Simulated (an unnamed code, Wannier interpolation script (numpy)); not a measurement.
# Strain and the Hall conductivities of InSb

How sensitive is the Hall response of InSb to the lattice?

Calculated with the unnamed code; PBE, plane waves, spinors with spin–orbit coupling; Wannier interpolation.

### Step 1. Starting point

The structure is orthorhombic, space group Imm2 (No. 44). Conventional cell: a = 5.853 Å, b = 6.159 Å, c = 3.161 Å, α = 90.00°, β = 90.00°, γ = 90.00°. In has 6 Sb at 3.08 to 3.41 Å and 2 In at 3.16 Å nearest. Sb has 6 In at 3.08 to 3.41 Å and 2 Sb at 3.16 Å nearest. Farther neighbours are not listed.

Coordinates:

```cif
data_structure
_symmetry_space_group_name_H-M 'P 1'
_symmetry_Int_Tables_number 1
_cell_length_a 4.5327
_cell_length_b 4.5327
_cell_length_c 4.5327
_cell_angle_alpha 99.571
_cell_angle_beta 94.409
_cell_angle_gamma 139.188
_cell_volume 56.97
loop_
_atom_site_label
_atom_site_type_symbol
_atom_site_fract_x
_atom_site_fract_y
_atom_site_fract_z
_atom_site_occupancy
In1 In 0.59766 0.09766 0.50000 1
Sb2 Sb 0.15151 0.15151 0.00000 1
```

The cell is taken from the Materials Project. The cell comes from a database of computed structures and need not be a phase that has been made.

### Step 2. Self-consistent run, the unnamed code

Without spin–orbit coupling the spin Hall conductivity of a non-magnetic crystal vanishes, so the run uses two-component states. It also sets the energy scale for the windows of the Wannier step. A path through the zone is solved too, as a test for the model.

Contents of input.yaml:

```yaml
crystal:
  lattice:
    - [-2.926539, 3.079436, 1.580396]
    - [2.926539, -3.079436, 1.580396]
    - [2.926539, 3.079436, -1.580396]
  atoms:
    - { symbol: In, position: [0.597661, 0.097661, 0.5] }
    - { symbol: Sb, position: [0.151513, 0.151513, 0.0] }
kpoints:
  mp_grid: { grid: [8, 8, 8] }
  band_path:
    path:
      - [0.0, 0.0, 0.0]
      - [0.5, -0.5, 0.5]
      - [0.4757908173, -0.4757908173, 0.5242091827]
      - [-0.4757908173, 0.4757908173, 0.4757908173]
      - [0.0, 0.0, 0.0]
      - [0.3158460136, 0.3158460136, -0.3158460136]
    npoints: 15
scf:
  occupations: { method: fermi_dirac, width: 0.05 }
  n_extra_bands: 10
  max_iter: 120
hamiltonian:
  xc: pbe
magnetization:
  noncollinear: true
  spin_orbit: true
output:
  write_bands: true
  eigenvalues: true
checkpoint:
  write: ck
```

Started as:

```sh
> dft run input.yaml --threads 2 --pin off --max-ram 5120MiB --backend cpu --events-out ev --progress --plain --runs-dir out
```

Numbers of over 12 decimals in the logs are rounded to 6 here.

What it wrote:

```text
scf.n_extra_bands = 10 over 28 filled bands (N_el = 28.0): the run solves 38 bands
Engine: dft, aarch64-unknown-linux-gnu
Pseudopotentials: kind: paw_fr
Pseudopotential: In, paw_fr, valence charge 13, recommended cutoff 420 eV (normal), In.paw#standard-fr
Pseudopotential: Sb, paw_fr, valence charge 15, recommended cutoff 420 eV (normal), Sb.paw#standard-fr
Functional definition: PBE
[...]
k-point 0: bands = [... 24 lower, 7.4007, 7.4007, 7.8856, 7.8856, 12.9554, 12.9554, 14.6197, 14.6197, ... 6 higher]
  k-point 1: bands = [... 24 lower, 7.7427, 7.7447, 8.4353, 8.4363, 13.4114, 13.4132, 14.3040, 14.3827, ... 6 higher]
  k-point 2: bands = [... 24 lower, 8.1846, 8.1879, 9.3617, 9.3625, 12.9372, 12.9608, 13.8338, 13.8861, ... 6 higher]
  k-point 94: bands = [... 24 lower, 5.1297, 5.1297, 5.3136, 5.3136, 13.4687, 13.4687, 17.3284, 17.3284, ... 6 higher]
[key lines of the parts left out:]
SCF converged after 8 iterations
Magnetization: |M| = 0.0000 μB,  M = (+0.0000, +0.0000, +0.0000) μB
Free energy (F): -12086.636837 eV
Fermi energy:    9.654082 eV
```

Wall time 32 s (2 threads of Arm Neoverse V2, shared host); peak memory 0.71 GiB.

Numbers from this step:

| Quantity | Value |
| --- | --- |
| Fermi energy | 9.654 eV |

The run, held to time reversal, converged; its Fermi energy lies at 9.65 eV on this program's zero.

### Step 3. Wannier functions

The dense sums are done on a tight-binding model made from this coarse mesh. The frozen window covers the Fermi energy, where the model has to be best; the outer window reaches high to give the trial orbitals states to project on.

Trial orbitals: In 5s, In 5p, Sb 5s and Sb 5p (16 spinor functions). The windows are counted from the Fermi energy of the run before: outer to 13.7 eV above it, frozen to 2.9 eV.

input.yaml, the sections that differ from step 2:

```yaml
kpoints:
  mp_grid: { grid: [8, 8, 8] }
checkpoint:
  read: ck
output:
  wannier:
    kmesh: [5, 5, 5]
    projections:
      - { species: In, l: s, shell: 5 }
      - { species: In, l: p, shell: 5 }
      - { species: Sb, l: s, shell: 5 }
      - { species: Sb, l: p, shell: 5 }
    seedname: w
    disentanglement: { window: [-1.62, 23.36], frozen_window: [-1.62, 12.59] }
# crystal, scf, hamiltonian, magnetization: as in step 2
```

What it wrote:

```text
[...]
Crystal: 2 atoms, lattice volume = 56.971 Å³
Basis set: ecut = 420 eV, 1131 PW (Γ)
Bands: 38, of which v1, the nominal top of the filled ones, is band 28 counted from 1 (27 counted from 0)
Symmetry: 4 space group operations + 4 with time reversal
[...]
k-points: 95 of 512 (time reversal used)
Projection manifold: j_resolved (fully-relativistic pseudo-atomic orbitals)
[...]
k-point 0: bands = [... 24 lower, 7.4007, 7.4007, 7.8856, 7.8856, 12.9554, 12.9554, 14.6197, 14.6197, ... 6 higher]
  k-point 1: bands = [... 24 lower, 7.7427, 7.7447, 8.4353, 8.4363, 13.4114, 13.4132, 14.3040, 14.3827, ... 6 higher]
  k-point 2: bands = [... 24 lower, 8.1846, 8.1879, 9.3617, 9.3626, 12.9372, 12.9608, 13.8338, 13.8861, ... 6 higher]
  k-point 94: bands = [... 24 lower, 5.1297, 5.1297, 5.3136, 5.3136, 13.4687, 13.4687, 17.3284, 17.3284, ... 6 higher]
[key lines of the parts left out:]
SCF converged after 3 iterations
Magnetization: |M| = 0.0000 μB,  M = (+0.0000, +0.0000, +0.0000) μB
Free energy (F): -12086.636837 eV
Fermi energy:    9.654100 eV
```

Elapsed: 55 s, on 2 threads; peak memory 0.83 GiB.

The run warns that some states missed the solver's threshold; the test on the path below shows whether that reached the model.

The run wrote the overlaps, projections and energies for the next step.

### Step 4. Berry-phase sums

The spin Berry curvature peaks sharply where spin–orbit coupling splits states near the Fermi energy, so the sum is repeated on finer meshes, and a temperature smooths the occupation step.

A script picks the subspace from the projections, lowers the spread by a short descent, and takes spin and orbital operators from the orthonormalised projections. Pairs of states closer than 0.02 eV are damped in the spin and orbital sums (the key broadening serves the optics alone). Meshes are rounded to multiples of the Wannier mesh, and the results are averaged over the point group, which imposes its zeros and equalities. The tops of the windows are set anew from the energies on the Wannier mesh. 

Contents of berry.in:

```
seed = w
model = projections
fermi_energy = 9.65408
temperature = 100
threads = 2
electrons = 8
meshes = 25 25 25  50 50 50  80 80 80
reduce_mesh = true
outer_window = -1.62 22.32
frozen_window = -1.62 12.65
subspace_iterations = 15
spread_steps = 150
start = atomic
broadening = 0.2
plane = -0.5 -0.0 -0.5  1 0 0  0 0 1
plane_points = 61
node_window = 0.2
node_mesh = 14
bands_file = bands.tsv
path = 0 0 0  0.5 -0.5 0.5  0.47579082 -0.47579082 0.52420918  -0.47579082 0.47579082 0.47579082  0 0 0  0.31584601 0.31584601 -0.31584601
check_window = 1.5
```

Started as:

```sh
> python berry.py berry.in
```

What it wrote:

```text
Wannier interpolation of Berry-phase quantities

 bands 52, functions 16, k-points 125 (5 5 5), neighbours 12
 states in the outer window: 22 to 30; frozen: 8 to 14
 subspace: Omega_I = 28.4205 A^2 after 15 iterations; least singular value of the projections 3.22e-01; spread descent 58 steps; share on the trial orbitals 0.9914
 total spread 37.6744 A^2
   n      centre (A)                     spread (A^2)
   1    0.0000    3.0794   -0.4602     2.0603
   2    0.0000    3.0794   -0.4602     2.0603
   3    0.0000    3.0794    1.0833     2.0237
   4    0.0000    3.0794    1.0833     2.0237
   5    0.0000    3.0794    0.3475     3.2832
   6    0.0000    3.0794    0.3475     3.2832
[...]
sums are averaged over 8 operations of the point group (4 with time reversal)
 Fermi level of the model for 8 electrons at 100 K: 9.7290 eV (+75 meV from the typed one)

 bands on the path within 1.5 eV of the Fermi level: miss against the run's own, r.m.s. 55.1 meV, largest 172 meV (224 levels)
 model ready after 7 s

 anomalous Hall conductivity at the Fermi level (S/cm)
   mesh            T = 0: yz          zx          xy    |  T: yz          zx          xy       seconds   points summed
   25   25   25          0.0         0.0         0.0  |         0.0         0.0         0.0       3.6     15625
   50   50   50          0.0         0.0         0.0  |         0.0         0.0         0.0       4.7     21375
   80   80   80          0.0         0.0         0.0  |         0.0         0.0         0.0      17.1     77625
 mesh 25 25 25: spin Hall z:xy x:yz y:zx     528.5     174.6     537.1; orbital   -1364.2    -239.6    1012.1; Nernst   0.000   0.000   0.000
 mesh 50 50 50: spin Hall z:xy x:yz y:zx     558.1     226.2     403.7; orbital   -1292.0    -165.3     828.7; Nernst   0.000   0.000   0.000
 mesh 80 80 80: spin Hall z:xy x:yz y:zx     518.4     234.4     377.7; orbital   -1280.7    -175.7     846.8; Nernst   0.000   0.000   0.000
 largest part removed by the averaging on the shifted mesh 25 25 25 (noise of model and mesh): ahc 73, shc 44, ohc 47

 at the Fermi level, T = 100 K: states below 7.998, density of states 0.873 /eV a cell
[...]
plasma energies xx yy zz (eV):    7.620    7.868    8.523
[...]
spin Hall conductivity ((hbar/e) S/cm); rows current, columns field
   x         0.0        0.0        0.0
             0.0        0.0      234.4
             0.0     -477.4        0.0
   y         0.0        0.0     -142.4
             0.0        0.0        0.0
           377.7        0.0        0.0
   z         0.0      518.4        0.0
          -506.6        0.0        0.0
             0.0        0.0        0.0
 orbital (atom-centred) Hall conductivity ((hbar/e) S/cm); rows current, columns field
   x         0.0        0.0        0.0
             0.0        0.0     -175.7
             0.0      881.1        0.0
   y         0.0        0.0    -2331.6
             0.0        0.0        0.0
           846.8        0.0        0.0
   z         0.0    -1280.7        0.0
           869.1        0.0        0.0
             0.0        0.0        0.0
 Berry curvature dipole D_ab:   0.0000   0.0569   0.0000   0.0267   0.0000   0.0000   0.0000   0.0000   0.0000

[...]
curvature map on 61 x 61 points: largest |Omega| x y z (A^2)       71.3       44.1       30.0

 touching points of neighbouring bands within 0.2 eV: 5 found (1 s; the search isn't exhaustive)
    k (fractional)              lower band  E-EF (eV)  Chern number
   0.3513   0.0207  -0.3513        9      -0.147 line or unresolved
   0.1031   0.2490  -0.2490        9      -0.131 line or unresolved
   0.0155   0.3496  -0.0155        9      -0.040 line or unresolved
   0.3472   0.0075  -0.3472        9       0.128 line or unresolved
   0.1598   0.2872  -0.2797       10       0.043       -1

 done after 35 s
```

It took 35 s on 2 threads; peak memory 0.35 GiB; 63 s of CPU time.

The model misses the run's bands near the Fermi energy by more than 50 meV r.m.s. or 400 meV, so its sums are not taken as properties.

This step gave:

```
least singular value of the projections            : 0.3216
miss along the path near the Fermi energy, r.m.s.  : 0.05515 eV
miss along the path near the Fermi energy, largest : 0.1716 eV
```

### Step 5. SCF on spinors, the unnamed code

The cell is changed (volume strain +0.030, counted from the unstrained cell), and the chain is run anew.

The cell differs from the one that the last finished run ended in (a 4.533 → 4.578 Å, b 4.533 → 4.578 Å, c 4.533 → 4.578 Å).

input.yaml, the sections that differ from step 3:

```yaml
crystal:
  lattice:
    - [-2.95551652, 3.10992745, 1.5960445]
    - [2.95551652, -3.10992745, 1.5960445]
    - [2.95551652, 3.10992745, -1.5960445]
  atoms:
    - { symbol: In, position: [0.597661, 0.097661, 0.5] }
    - { symbol: Sb, position: [0.151513, 0.151513, 0.0] }
kpoints:
  mp_grid: { grid: [7, 7, 7] }
  band_path:
    path:
      - [0.0, 0.0, 0.0]
      - [0.5, -0.5, 0.5]
      - [0.4757908173, -0.4757908173, 0.5242091827]
      - [-0.4757908173, 0.4757908173, 0.4757908173]
      - [0.0, 0.0, 0.0]
      - [0.3158460133, 0.3158460133, -0.3158460133]
    npoints: 15
output:
  write_bands: true
  eigenvalues: true
checkpoint:
  write: ck
# scf, hamiltonian, magnetization: as in step 3
```

Started as:

```sh
> dft run input.yaml --threads 2 --pin off --max-ram 5120MiB --backend cpu --events-out ev --progress --plain --runs-dir out
```

What it wrote:

```text
[...]
Crystal: 2 atoms, lattice volume = 58.680 Å³
Basis set: ecut = 420 eV, 1151 PW (Γ)
Bands: 38, of which v1, the nominal top of the filled ones, is band 28 counted from 1 (27 counted from 0)
Symmetry: 4 space group operations + 4 with time reversal
[...]
k-points: 64 of 343 (time reversal used)
Projection manifold: j_resolved (fully-relativistic pseudo-atomic orbitals)
[...]
k-point 0: bands = [... 24 lower, 7.0622, 7.0622, 7.5381, 7.5381, 12.5835, 12.5835, 14.0242, 14.0242, ... 6 higher]
  k-point 1: bands = [... 24 lower, 7.4407, 7.4430, 8.1590, 8.1600, 13.0930, 13.1009, 13.7049, 13.7847, ... 6 higher]
  k-point 2: bands = [... 24 lower, 7.9699, 7.9735, 9.1746, 9.1753, 12.1307, 12.1528, 12.9854, 13.0241, ... 6 higher]
  k-point 63: bands = [... 24 lower, 4.9785, 4.9792, 5.8016, 5.8055, 13.0035, 13.0123, 16.6281, 16.7576, ... 6 higher]
[key lines of the parts left out:]
SCF converged after 8 iterations
Magnetization: |M| = 0.0000 μB,  M = (+0.0000, +0.0000, +0.0000) μB
Free energy (F): -12086.691706 eV
Fermi energy:    9.179689 eV
```

Run time: 25 s. Hardware: 2 threads; peak memory 0.64 GiB.

This step gave:

| Quantity | Value |
| --- | --- |
| Fermi energy | 9.180 eV |

The run, held to time reversal, converged; its Fermi energy lies at 9.18 eV on this program's zero.

### Step 6. Overlaps and projections

The Wannier step is made anew for this run.

Trial orbitals: In 5s, In 5p, Sb 5s and Sb 5p (16 spinor functions). The windows are counted from the Fermi energy of the run before: outer to 13.5 eV above it, frozen to 3.0 eV.

input.yaml, the sections that differ from step 5:

```yaml
kpoints:
  mp_grid: { grid: [7, 7, 7] }
checkpoint:
  read: ck
output:
  wannier:
    kmesh: [5, 5, 5]
    projections:
      - { species: In, l: s, shell: 5 }
      - { species: In, l: p, shell: 5 }
      - { species: Sb, l: s, shell: 5 }
      - { species: Sb, l: p, shell: 5 }
    seedname: w
    disentanglement: { window: [-1.85, 22.67], frozen_window: [-1.85, 12.18] }
# crystal, scf, hamiltonian, magnetization: as in step 5
```

What it wrote:

```text
[...]
Crystal: 2 atoms, lattice volume = 58.680 Å³
Basis set: ecut = 420 eV, 1151 PW (Γ)
Bands: 38, of which v1, the nominal top of the filled ones, is band 28 counted from 1 (27 counted from 0)
Symmetry: 4 space group operations + 4 with time reversal
[...]
k-points: 64 of 343 (time reversal used)
Projection manifold: j_resolved (fully-relativistic pseudo-atomic orbitals)
[...]
k-point 0: bands = [... 24 lower, 7.0622, 7.0622, 7.5381, 7.5381, 12.5836, 12.5836, 14.0242, 14.0242, ... 6 higher]
  k-point 1: bands = [... 24 lower, 7.4407, 7.4430, 8.1591, 8.1601, 13.0930, 13.1009, 13.7049, 13.7847, ... 6 higher]
  k-point 2: bands = [... 24 lower, 7.9699, 7.9735, 9.1746, 9.1754, 12.1307, 12.1528, 12.9855, 13.0241, ... 6 higher]
  k-point 63: bands = [... 24 lower, 4.9785, 4.9792, 5.8017, 5.8055, 13.0035, 13.0123, 16.6282, 16.7577, ... 6 higher]
[key lines of the parts left out:]
SCF converged after 3 iterations
Magnetization: |M| = 0.0000 μB,  M = (+0.0000, +0.0000, +0.0000) μB
Free energy (F): -12086.691706 eV
Fermi energy:    9.179708 eV
```

Elapsed: 48 s, on 2 threads; peak memory 0.84 GiB; 94 s of CPU time.

The run warns that some states missed the solver's threshold; the test on the path below shows whether that reached the model.

The run wrote the overlaps, projections and energies for the next step.

### Step 7. Interpolation on dense meshes

The script again builds its own model from the overlaps and sums it.

Contents of berry.in:

```
seed = w
model = projections
fermi_energy = 9.17969
temperature = 100
threads = 2
electrons = 8
meshes = 25 25 25  50 50 50  75 75 75
reduce_mesh = true
outer_window = -1.85 21.73
frozen_window = -1.85 12.18
subspace_iterations = 15
spread_steps = 150
start = atomic
broadening = 0.1
plane = -0.5 -0.0 -0.5  1 0 0  0 0 1
plane_points = 61
node_window = 0.2
node_mesh = 14
bands_file = bands.tsv
path = 0 0 0  0.5 -0.5 0.5  0.47579082 -0.47579082 0.52420918  -0.47579082 0.47579082 0.47579082  0 0 0  0.31584601 0.31584601 -0.31584601
check_window = 1.5
```

Started as:

```sh
> python berry.py berry.in
```

What it wrote:

```text
Wannier interpolation of Berry-phase quantities

 bands 52, functions 16, k-points 125 (5 5 5), neighbours 12
 states in the outer window: 22 to 30; frozen: 8 to 14
 subspace: Omega_I = 28.4852 A^2 after 15 iterations; least singular value of the projections 3.33e-01; spread descent 56 steps; share on the trial orbitals 0.9917
 total spread 37.7525 A^2
   n      centre (A)                     spread (A^2)
   1    0.0000    3.1099   -0.4588     2.0626
   2    0.0000    3.1099   -0.4588     2.0626
   3    0.0000    3.1099    1.0894     2.0274
   4    0.0000    3.1099    1.0894     2.0274
   5    0.0000    3.1099    0.3494     3.3037
   6    0.0000    3.1099    0.3494     3.3037
[...]
sums are averaged over 8 operations of the point group (4 with time reversal)
 Fermi level of the model for 8 electrons at 100 K: 9.3001 eV (+120 meV from the typed one)

 bands on the path within 1.5 eV of the Fermi level: miss against the run's own, r.m.s. 53.3 meV, largest 167 meV (228 levels)
 model ready after 7 s

 anomalous Hall conductivity at the Fermi level (S/cm)
   mesh            T = 0: yz          zx          xy    |  T: yz          zx          xy       seconds   points summed
   25   25   25          0.0         0.0         0.0  |         0.0         0.0         0.0       2.9     15625
   50   50   50          0.0         0.0         0.0  |         0.0         0.0         0.0       4.0     21375
   75   75   75          0.0         0.0         0.0  |         0.0         0.0         0.0      12.7     64000
 mesh 25 25 25: spin Hall z:xy x:yz y:zx     523.3     116.0     467.8; orbital   -1406.6    -257.5    1037.4; Nernst   0.000   0.000   0.000
 mesh 50 50 50: spin Hall z:xy x:yz y:zx     566.6     216.8     357.9; orbital   -1290.4    -122.4     697.3; Nernst   0.000   0.000   0.000
 mesh 75 75 75: spin Hall z:xy x:yz y:zx     531.6     222.9     346.4; orbital   -1266.3    -118.2     751.6; Nernst   0.000   0.000   0.000
 largest part removed by the averaging on the shifted mesh 25 25 25 (noise of model and mesh): ahc 118, shc 74, ohc 108

 at the Fermi level, T = 100 K: states below 7.998, density of states 0.906 /eV a cell
[...]
plasma energies xx yy zz (eV):    7.386    7.744    8.285
[...]
spin Hall conductivity ((hbar/e) S/cm); rows current, columns field
   x         0.0        0.0        0.0
             0.0        0.0      222.9
             0.0     -454.6        0.0
   y         0.0        0.0     -148.3
             0.0        0.0        0.0
           346.4        0.0        0.0
   z         0.0      531.6        0.0
          -573.4        0.0        0.0
             0.0        0.0        0.0
 orbital (atom-centred) Hall conductivity ((hbar/e) S/cm); rows current, columns field
   x         0.0        0.0        0.0
             0.0        0.0     -118.2
             0.0      838.4        0.0
   y         0.0        0.0    -2321.6
             0.0        0.0        0.0
           751.6        0.0        0.0
   z         0.0    -1266.3        0.0
           851.7        0.0        0.0
             0.0        0.0        0.0
 Berry curvature dipole D_ab:   0.0000   0.0378   0.0000   0.0159   0.0000   0.0000   0.0000   0.0000   0.0000

[...]
curvature map on 61 x 61 points: largest |Omega| x y z (A^2)       63.8       40.0       26.8

 touching points of neighbouring bands within 0.2 eV: 5 found (1 s; the search isn't exhaustive)
    k (fractional)              lower band  E-EF (eV)  Chern number
   0.1032   0.2579  -0.2579        9      -0.070 line or unresolved
   0.0182   0.3560  -0.0182        9      -0.194 line or unresolved
   0.3554   0.0172  -0.3554        9      -0.170 line or unresolved
  -0.0497   0.2790  -0.2790        7       0.176 line or unresolved
   0.1536   0.2965  -0.2869       10       0.069       -1

 done after 28 s
```

It took 29 s on 2 threads; peak memory 0.35 GiB.

The model misses the run's bands near the Fermi energy by more than 50 meV r.m.s. or 400 meV, so its sums are not taken as properties.

Numbers from this step:

* least singular value of the projections: 0.3331
* miss along the path near the Fermi energy, r.m.s.: 0.05330 eV
* miss along the path near the Fermi energy, largest: 0.1667 eV

[end of part 1 of 2]

[Logs and program files are shortened in this print: banners, set-up blocks, solver, clock and traceback lines can be left out without a mark of their own.]

[Logs are printed without paths, hosts, clocks, repeated set-up lines and the standing remarks that a program may print on its own settings, such as how far it seeks lower states.]

[Hosts, paths, dates, database ids (printed as entryN), source tags and the programs' standing remarks are cut or masked in the printed files.]

[Where a cell is said to come from a database of computed structures, the database is the Materials Project.]

[Lattice constants of own cells that a recipe calls measured were typed without a cited source.]
